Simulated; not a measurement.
# Charge state 0 of Si_Zn in ZnO (P6_3mc), part 2 of 2

Aim: the structure, spin and electronic states of Si_Zn in ZnO (P6_3mc) with charge 0. The model is a cell of 72 host atoms with 1 Zn taken out and 1 Si put in.

Plane-wave PAW DFT, r2SCAN; relaxation and single points of a defect supercell.

So far: Starting point; Relaxing the atoms, r2SCAN.

## (3) Levels and charges at this geometry

Level of this step: plane-wave PAW DFT, r2SCAN; single point of a neutral defect supercell on the structure relaxed with r2SCAN; PAW set soft_1.

The relaxed structure is kept and the sampling changed to a 2×2×2 shifted mesh. This run also reports how far each state near the gap is spread, and the spin density at the nuclei.

The sampling is now a 2×2×2 shifted mesh.

Input file q0_M2.point/input.yaml:

```yaml
crystal:
  checkpoint: "../q0_M2.relax.run"
  host: checkpoint
basis:
  ecutwfc: 500
  xc_grid: 2
hamiltonian:
  xc: r2scan
  pseudopotentials: { kind: paw, paw: { folder: soft_1 } }
kpoints:
  mp_grid: { grid: [2, 2, 2], shift: [0.5, 0.5, 0.5] }
magnetization:
  spin_polarized: true
  initial_magnetization: 2
  spin_locking: { lock_magnetization: hard }
scf:
  occupations: { method: fermi_dirac, width: 0.01 }
  max_iter: 100
output:
  forces: true
  eigenvalues: true
  charged_corrections:
    epsilon: [5.3, 5.3, 5.34]
    static_epsilon: [10.07, 10.07, 10.93]
    defect_position: [0.444444, 0.555556, 0.500209]
  eigenstates: { localisation: true }
  populations: true
  efg: {}
  band_densities: [{ bands: [v1, v1] }, { bands: [c1, c1] }]
  write_density: true
  write_potential: true
  volumetric_format: npy
checkpoint:
  read: "../q0_M2.relax.run"
  write: "../q0_M2.point.run"
  compress: false
  write_wavefunctions: false
  write_every: 100000
```

Launch:

```console
$ dft run input.yaml --threads 4 --pin off --max-ram 15073MiB --backend cpu --events-out ev --progress --plain --runs-dir out
```

Numbers of over 12 decimals in the logs are rounded to 6 here.

The program printed:

```text
[...]
crystal.checkpoint: the structure is that of <dir>, a `relax` run, at its step 9: its result, under r2scan at a charge of 0 e; 72 atoms read, 0 with a starting moment; crystal.structure_sha256 for this input is
[...]
Crystal: 72 atoms, lattice volume = 850.248 Å³
Basis set: ecut = 500 eV, 21561 PW (Γ), exchange–correlation on 144×144×160 points (8 copies of the dense FFT grid, shifted against one another)
Bands: 393, of which v1, the nominal top of the filled ones, is band 320 counted from 1 (319 counted from 0)
Symmetry: 1 space group operations
[...]
k-points: 4 of 8 (time reversal used)
[...]
Stability of the state it starts from, as read at its close in the collinear treatment: not read, because the mixer in use, unlike msr1, does not test its closes by its own steps (another_mixer); its run was given moments
Starting moments: Σ|m| = 2 μB on 72 of 72 sites; this step starts from the density that it was given
[...]
SCF iter  12: F=-137531.262480 eV  HF=-137531.262480 eV  |F-HF|=6.26e-9  |Δ(HF+E_count)|=   7.57e-9  Δρ=7.44e-7 (↑7.44e-7 ↓7.09e-7)  dr2=1.32e-8  dr2_τ=7.57e-11  dr2_m=1.54e-10  M=2.000 μB ∫|m|=2.063 μB  ethr=5.94e-12  ⟨swp⟩=6.5  Hψ=15836  notcnv=0
SCF 1 converged in 12 iterations: F = -137531.262480 eV  dr2 = 1.32e-8
[...]
this state was not tested for a lower state beside it, because the mixer in use, unlike msr1, does not test its closes by its own steps (another_mixer; see scf.mixing.algorithm and scf.lower_state_search)
SCF converged after 12 iterations
Magnetization: 2.0000 μB (321.0000 up, 319.0000 down)
Absolute magnetization: 2.0930 μB (∫|ρ↑−ρ↓|, with the PAW one-centre terms)
[...]
Per-site moments (μB) at R_I (Å): [(0.00229402, 0.807865), (0.00353134, 0.810708), (0.020376, 0.802829), [... 69 left out ...]
Free energy (F): -137531.262480 eV
[...]
Internal energy: -137531.262468 eV  (E = F + TS)
E sigma→0 (E₀):  -137531.262474 eV
Entropy (-TS):   -0.000013 eV (-0.000 meV/atom)
Fermi energy:    9.492441 (↑ 10.220233, ↓ 7.862850) eV
[...]
--- Forces (eV/Å), atoms counted from 1 ---
  atom   1  Zn     0.00716102    -0.00054705    -0.01319433
  atom   2  Zn     0.03855323    -0.03166783    -0.00036777
  [... 6 atoms left out ...]
  atom   9  Zn     0.01667777    -0.00798886    -0.04240951
  [... 1 atom left out ...]
  atom  11  O     -0.07900985    -0.01372402     0.02870234
  [... 1 atom left out ...]
  atom  13  Zn     0.01831174    -0.01823913     0.03947247
  [... 21 atoms left out ...]
  atom  35  O     -0.07313819     0.03562872     0.01071164
  atom  36  O     -0.04307303     0.04551558     0.01758348
  [... 1 atom left out ...]
  atom  38  Si     0.06798523    -0.02465724     0.04016329
  [... 1 atom left out ...]
  atom  40  O     -0.06476632     0.02620450    -0.07709382
  atom  41  Zn     0.01670279    -0.03072691    -0.04184838
  [... 1 atom left out ...]
  atom  43  O     -0.02237436     0.06214487    -0.02551535
  [... 1 atom left out ...]
  atom  45  Zn     0.02551375     0.01599474     0.02079833
  [... 27 atoms left out ...]
  max |Σ_I F_I| component: 9.57e-4 eV/Å
--- PAW observables at the nuclei: V_zz in 10²¹ V/m², potentials from the cell's mean, atoms counted from 1 ---
  [... 16 lines on atoms farther from the defect left out ...]
  atom   9  Zn V_zz =    +6.942233   η = 0.0436   by run symmetry: allowed
            electrostatic potential = -3945.497085 V   contact ρ = 169867.558544 e/Å³   contact ρ_s (e/Å³): all electrons +1.805240, valence +1.812946
  [... 2 lines on atoms farther from the defect left out ...]
  atom  11  O  V_zz =    +4.580073   η = 0.1083   by run symmetry: allowed
[...]
atom  13  Zn V_zz =    +6.493775   η = 0.1125   by run symmetry: allowed
[...]
atom  35  O  V_zz =    +4.375959   η = 0.1469   by run symmetry: allowed
[...]
atom  36  O  V_zz =    +0.251020   η = 0.8056   by run symmetry: allowed
[...]
atom  38  Si V_zz =    +0.136407   η = 0.6722   by run symmetry: allowed
[...]
atom  40  O  V_zz =    +4.412228   η = 0.0554   by run symmetry: allowed
[...]
atom  41  Zn V_zz =    +6.919255   η = 0.0556   by run symmetry: allowed
[...]
atom  43  O  V_zz =    +4.575106   η = 0.1315   by run symmetry: allowed
[...]
atom  45  Zn V_zz =    +6.407274   η = 0.1016   by run symmetry: allowed
[...]
--- Band table (eV; the first three rows and the last of 8) ---
[...]
[... further k-points left out ...]
--- Löwdin populations: 72 sites ---
  site symbol       q [e]    m [muB]
     0     Zn     10.5329     0.0189
     1     Zn     10.5445     0.0273
  [... 6 atoms left out ...]
     8     Zn     10.5624     0.0452
  [... 1 atom left out ...]
    10      O      7.0463     0.0210
  [... 1 atom left out ...]
    12     Zn     10.5610     0.0453
  [... 21 atoms left out ...]
    34      O      7.0480     0.0151
    35      O      7.3245     0.0216
  [... 1 atom left out ...]
    37     Si      2.4314     0.0206
  [... 1 atom left out ...]
    39      O      7.0518     0.0171
    40     Zn     10.5654     0.0473
  [... 1 atom left out ...]
    42      O      7.0467     0.0209
  [... 1 atom left out ...]
    44     Zn     10.5588     0.0441
  [... 27 atoms left out ...]
  spilling = 0.009286 (of n_electrons = 640.000000)
--- Band densities, each state counted as filled ---
  window                                       electrons  max residual (eV)  cut levels
  bands: [v1, v1]                    1.000000 + 1.000000             1.6e-4           0
  bands: [c1, c1]                    1.000000 + 1.000000             1.6e-4           0
```

Run time: 11 min. Hardware: 4 threads of Arm Neoverse V1, shared host; peak memory 8.2 GiB; 42 min of CPU time.

Under r2SCAN at a 2×2×2 shifted mesh the largest force component on this structure is 0.09 eV/Å.

States next to the filling edge at the first k-point, on the run's own zero (eigenstates.tsv). The participation number counts the atoms that a state is spread over, of 72; bands count from 0.

```tsv
spin	band	energy (eV)	occupation	participation	largest share on	share
down	313	6.431	1.00	46.9	O4	0.05
down	314	6.499	1.00	47.7	O15	0.04
down	315	6.515	1.00	45.1	O31	0.05
down	316	6.536	1.00	45.6	O39	0.05
down	317	6.646	1.00	51.1	O20	0.03
down	318	6.753	1.00	42.9	O55	0.05
down	319	9.441	0.00	70.0	O51	0.02
down	320	10.243	0.00	55.4	Zn14	0.03
down	321	10.377	0.00	58.5	Zn30	0.03
down	322	10.608	0.00	68.9	Zn9	0.02
down	323	11.163	0.00	54.2	Zn13	0.03
up	315	6.477	1.00	46.7	O31	0.05
up	316	6.502	1.00	45.4	O39	0.05
up	317	6.607	1.00	51.1	O20	0.04
up	318	6.719	1.00	42.8	O55	0.05
up	319	9.351	1.00	69.5	O51	0.02
up	320	10.128	1.00	54.4	Zn14	0.03
up	321	10.310	0.00	58.7	Zn30	0.03
up	322	10.520	0.00	68.5	Zn9	0.02
up	323	11.058	0.00	53.9	Zn13	0.03
up	324	11.244	0.00	56.4	O28	0.03
up	325	11.913	0.00	55.7	Zn46	0.05
```

Under r2SCAN at the first k-point of a 2×2×2 shifted mesh, the highest filled state is spin up, spread over 54 of 72 atoms, and the lowest empty one, 0.69 eV below it, is spin down, spread over 70 of 72 atoms.

Löwdin populations of the atoms near the centre, and their excess over far atoms of the same element, which can also hold differences between inequivalent host sites (the log counts sites from 0):

```tsv
atom	distance from the centre (Å)	electrons	excess
Si38	0.03	2.431	-
O43	1.64	7.047	-0.270
O11	1.64	7.046	-0.271
O40	1.68	7.052	-0.265
O35	1.69	7.048	-0.269
Zn45	3.22	10.559	0.013
Zn13	3.23	10.561	0.015
Zn41	3.23	10.565	0.020
```

The atoms' spheres hold 0.89 of the 2 μB, none over 0.03 μB.

Isotropic hyperfine couplings from the contact spin densities (Fermi contact term with core polarisation, no dipolar part), the largest:

```tsv
atom	isotope	distance from the centre (Å)	contact spin density (e/Å³)	A (MHz)
O51	17O	4.98	1.40	-63.0
O11	17O	1.64	1.21	-54.1
O59	17O	4.96	1.20	-53.9
O43	17O	1.64	1.20	-53.9
O27	17O	4.97	1.19	-53.4
Zn14	67Zn	3.25	2.57	53.3
Zn46	67Zn	3.25	2.48	51.6
O47	17O	4.91	0.995	-44.7
O44	17O	4.56	0.994	-44.6
O15	17O	4.92	0.988	-44.4
```

Spin density in the ac plane at fractional y = 0.556, through the centre, with atoms of Zn and O and Si within 0.45 Å of it.

Values in units of 1e-2 e/Å³, 13 rows by 16 columns, each cell a mean:
```
 0.1  0.0  0.1  0.1  0.0  0.1  0.1  0.0  0.1  0.0  0.0  0.1  0.1  0.1  0.0  0.0
 0.1  0.3  0.3  0.2  0.1  0.2  0.4  0.4  0.2  0.1  0.1  0.1  0.2  0.1  0.1  0.1
 0.2  0.1  0.1  0.3  0.6  0.5  0.3  0.2  0.3  0.4  0.3  0.1  0.1  0.1  0.2  0.3
 0.1  1.4  1.9  0.1  0.5  0.3  0.5  1.2  0.1  0.3  0.2  0.4  2.2  0.7  0.1  0.3
 0.1  1.4  1.6  0.1  0.2  0.1  1.2  2.3  0.2  0.1  0.1  0.2  1.7  0.5  0.1  0.2
 0.3  0.0  0.2  0.3  0.2  0.1  0.1  0.1  0.1  0.1  0.1  0.1  0.0  0.1  0.2  0.2
 0.2 -0.3  0.0  0.3  0.0  0.1  0.2  0.1  0.1  0.0  0.1  0.1 -0.1  0.1  0.2  0.1
 0.2  0.6  0.7  0.3  0.0  0.0  0.2  0.3  0.1  0.0  0.0  0.2  0.4  0.3  0.1  0.0
 0.2  0.3  0.3  0.4  0.3  0.2  0.1  0.1  0.1  0.2  0.2  0.2  0.1  0.2  0.2  0.2
 0.1  0.6  0.6  0.2  0.5  0.2  0.3  0.5  0.1  0.3  0.2  0.1  0.7  0.2  0.2  0.3
 0.1  2.2  2.8  0.1  0.2  0.1  1.5  2.8  0.2  0.1  0.1  0.6  3.1  0.9  0.1  0.2
 0.2  0.2  0.2  0.2  0.2  0.2  0.1  0.2  0.1  0.2  0.1  0.1  0.2  0.1  0.1  0.2
 0.2 -0.1  0.0  0.3  0.2  0.3  0.1 -0.2  0.2  0.1  0.2  0.2 -0.1  0.1  0.1  0.1
```
Columns run along a (9.7 Å), rows up along c (10.4 Å). Atoms in or near the plane, at fractional coordinates: Zn at (0.11, 0.00), O at (0.11, 0.19), Zn at (0.11, 0.50), O at (0.11, 0.69), Zn at (0.44, 0.00), O at (0.44, 0.19), Si at (0.45, 0.50), O at (0.45, 0.66), Zn at (0.78, 0.00), O at (0.78, 0.19), Zn at (0.78, 0.50), O at (0.78, 0.69).

Electrostatic potential energy in the ac plane at fractional y = 0.556, through the centre, with atoms of Zn and O and Si within 0.45 Å of it. With pseudopotentials it is smooth inside the atoms' cores, unlike the true potential.

Values in eV, 13 rows by 16 columns, each cell a mean:
```
  1 -30 -28   3  10   6 -22 -33  -6  10  10  -9 -33 -17   8  10
 11   9   9  11  11  11   9   8  10  11  11  10   9  10  11  11
  9  11  11   9   6   8  10  11   9   6   7  10  10  11   7   5
  6 -20 -17   6   4   7   1  -8   6   5   6  -2 -25  -7   6   3
  9 -15 -12   9  10   9 -15 -32  -2  10  10   2 -18  -2  10  10
  4 -18 -15   6  10   7 -11 -19  -3   9  10  -2 -22 -10   8  11
 -8 -46 -42  -2   9   2 -22 -16 -15   6   8 -19 -47 -33   5  10
  7  -6  -4   8  10   7  -1  -7   3   8  10   5  -7   1  10  11
 10  11  11  10   9  10  10  10  10   9   9  10  11  11  10  10
  8  -1   0   7   1   6   4  -3   7   2   4   6  -4   5   6   3
  6 -28 -25   7   7   8 -17 -32  -1   8   8  -5 -33 -11   9   8
 10  -1   1  10  11  10   3  -3   8  11  11   7  -3   5  11  11
 -3 -40 -38  -1  10   5 -31 -42 -12  10   9 -18 -44 -27   7  11
```
Columns run along a (9.7 Å; values clipped at the 3rd and 97th percentile), rows up along c (10.4 Å). Atoms in or near the plane, at fractional coordinates: Zn at (0.11, 0.00), O at (0.11, 0.19), Zn at (0.11, 0.50), O at (0.11, 0.69), Zn at (0.44, 0.00), O at (0.44, 0.19), Si at (0.45, 0.50), O at (0.45, 0.66), Zn at (0.78, 0.00), O at (0.78, 0.19), Zn at (0.78, 0.50), O at (0.78, 0.69).

Valence density in the ac plane at fractional y = 0.556, through the centre, with atoms of Zn and O and Si within 0.45 Å of it. It is the smooth field of the valence electrons, not physical close to the nuclei.

Ten steps, logarithmic in the rise over the least value, from '_' (0 e/Å³) to '@' (30 e/Å³), each cell a mean:
```
..--##%%++::........--##%%++::........--##%%++::......
....::--::............::--::............::::::........
______________..________________..____________________
______________________________________________________
______________________________________________________
....::--::........____....______........::--::........
..--++**==::........::--==--..........--++**==::......
..--****++::..____..--****++::..____..==****++::..____
__::====--..______..--++**++::______..::====--..______
__..::::..__________::--==--..________..::::..________
__::++++--..________..........________::==**==..______
..==%%@@**::__........____............--%%@@##--..____
..--##%%++::....::::::..__..::::::....--**%%++::......
....::--::......::::....__....::::..__..::--::........
________________....__________....____________________
______________________________________________________
______________________________________________________
....::--::............::--::............----::........
..--++**++::........--++**==::........--++**==::......
..--****++::..____..--****++::..____..==****++::..____
__::====--..________::====--..________::====--..______
__..::::..__________..::::..__________..::::..________
__::==++--..________::==++--..________::==++--..______
..==%%@@##::______..==%%@@**::..____..==%%@@**::..____
```
Columns run along a (9.7 Å), rows up along c (10.4 Å). Atoms in or near the plane, at fractional coordinates: Zn at (0.11, 0.00), O at (0.11, 0.19), Zn at (0.11, 0.50), O at (0.11, 0.69), Zn at (0.44, 0.00), O at (0.44, 0.19), Si at (0.45, 0.50), O at (0.45, 0.66), Zn at (0.78, 0.00), O at (0.78, 0.19), Zn at (0.78, 0.50), O at (0.78, 0.69).

## (4) Outcome

| Item | Value |
| --- | --- |
| charge | 0 |
| total moment | 2.00 μB, locked in the input |
| energy over the lowest state of this charge, uncorrected | 1.05 eV |
| energy gained in the first finished relaxation of this state as set up | 3.72 eV, from the randomly displaced start |
| largest displacement from the ideal sites | 0.33 Å |
| neighbours of Si38 | O 1.66, O 1.66, O 1.66, O 1.66, Zn 3.22, Zn 3.22, Zn 3.23, Zn 3.23, Zn 3.24, Zn 3.25, O 3.25, Zn 3.25, Zn 3.25, Zn 3.26 Å |
| move of Si38 off its site | 0.03 Å |
| highest filled state at the first k-point | spin up, spread over 54 of 72 atoms |
| lowest empty state at the first k-point | 0.69 eV below it, spin down, spread over 70 of 72 atoms |

What this shows: At charge 0 the cell relaxes by 3.72 eV from its start (a figure that depends in part on that start) in its first finished relaxation; after the last one (r2SCAN) atoms stand up to 0.33 Å from the ideal sites; at the first k-point the highest filled state is spread over 54 of 72 atoms and the lowest empty one lies 0.69 eV below it. Another run of this charge, with another spin or start, lies 1.05 eV lower under r2SCAN at a 2×2×2 shifted mesh, so this is not the ground state. The energy fell by 3.722 eV from the randomly displaced start; against the sites as typed, O11 ends farthest off, by 0.33 Å, once the mean shift is taken out. Under r2SCAN the spin or a carrier reads as spread out; as far as it is, those hyperfine couplings shrink as the cell grows and aren't those of a centre alone. Keep in mind: r2SCAN makes the gap too small and tends to spread out bound carriers.

[Logs are printed without paths, hosts, clocks, repeated set-up lines and the standing remarks that a program may print on its own settings, such as how far it seeks lower states.]

[Hosts, paths, dates, database ids (printed as entryN), source tags and the programs' standing remarks are cut or masked in the printed files.]

[A defect's name tells the site on which it was built; relaxed atoms can leave that site.]

[For some hosts the program warned that the k-mesh of the response run may be too coarse for force constants and the static dielectric constant; such warnings are not shown here.]
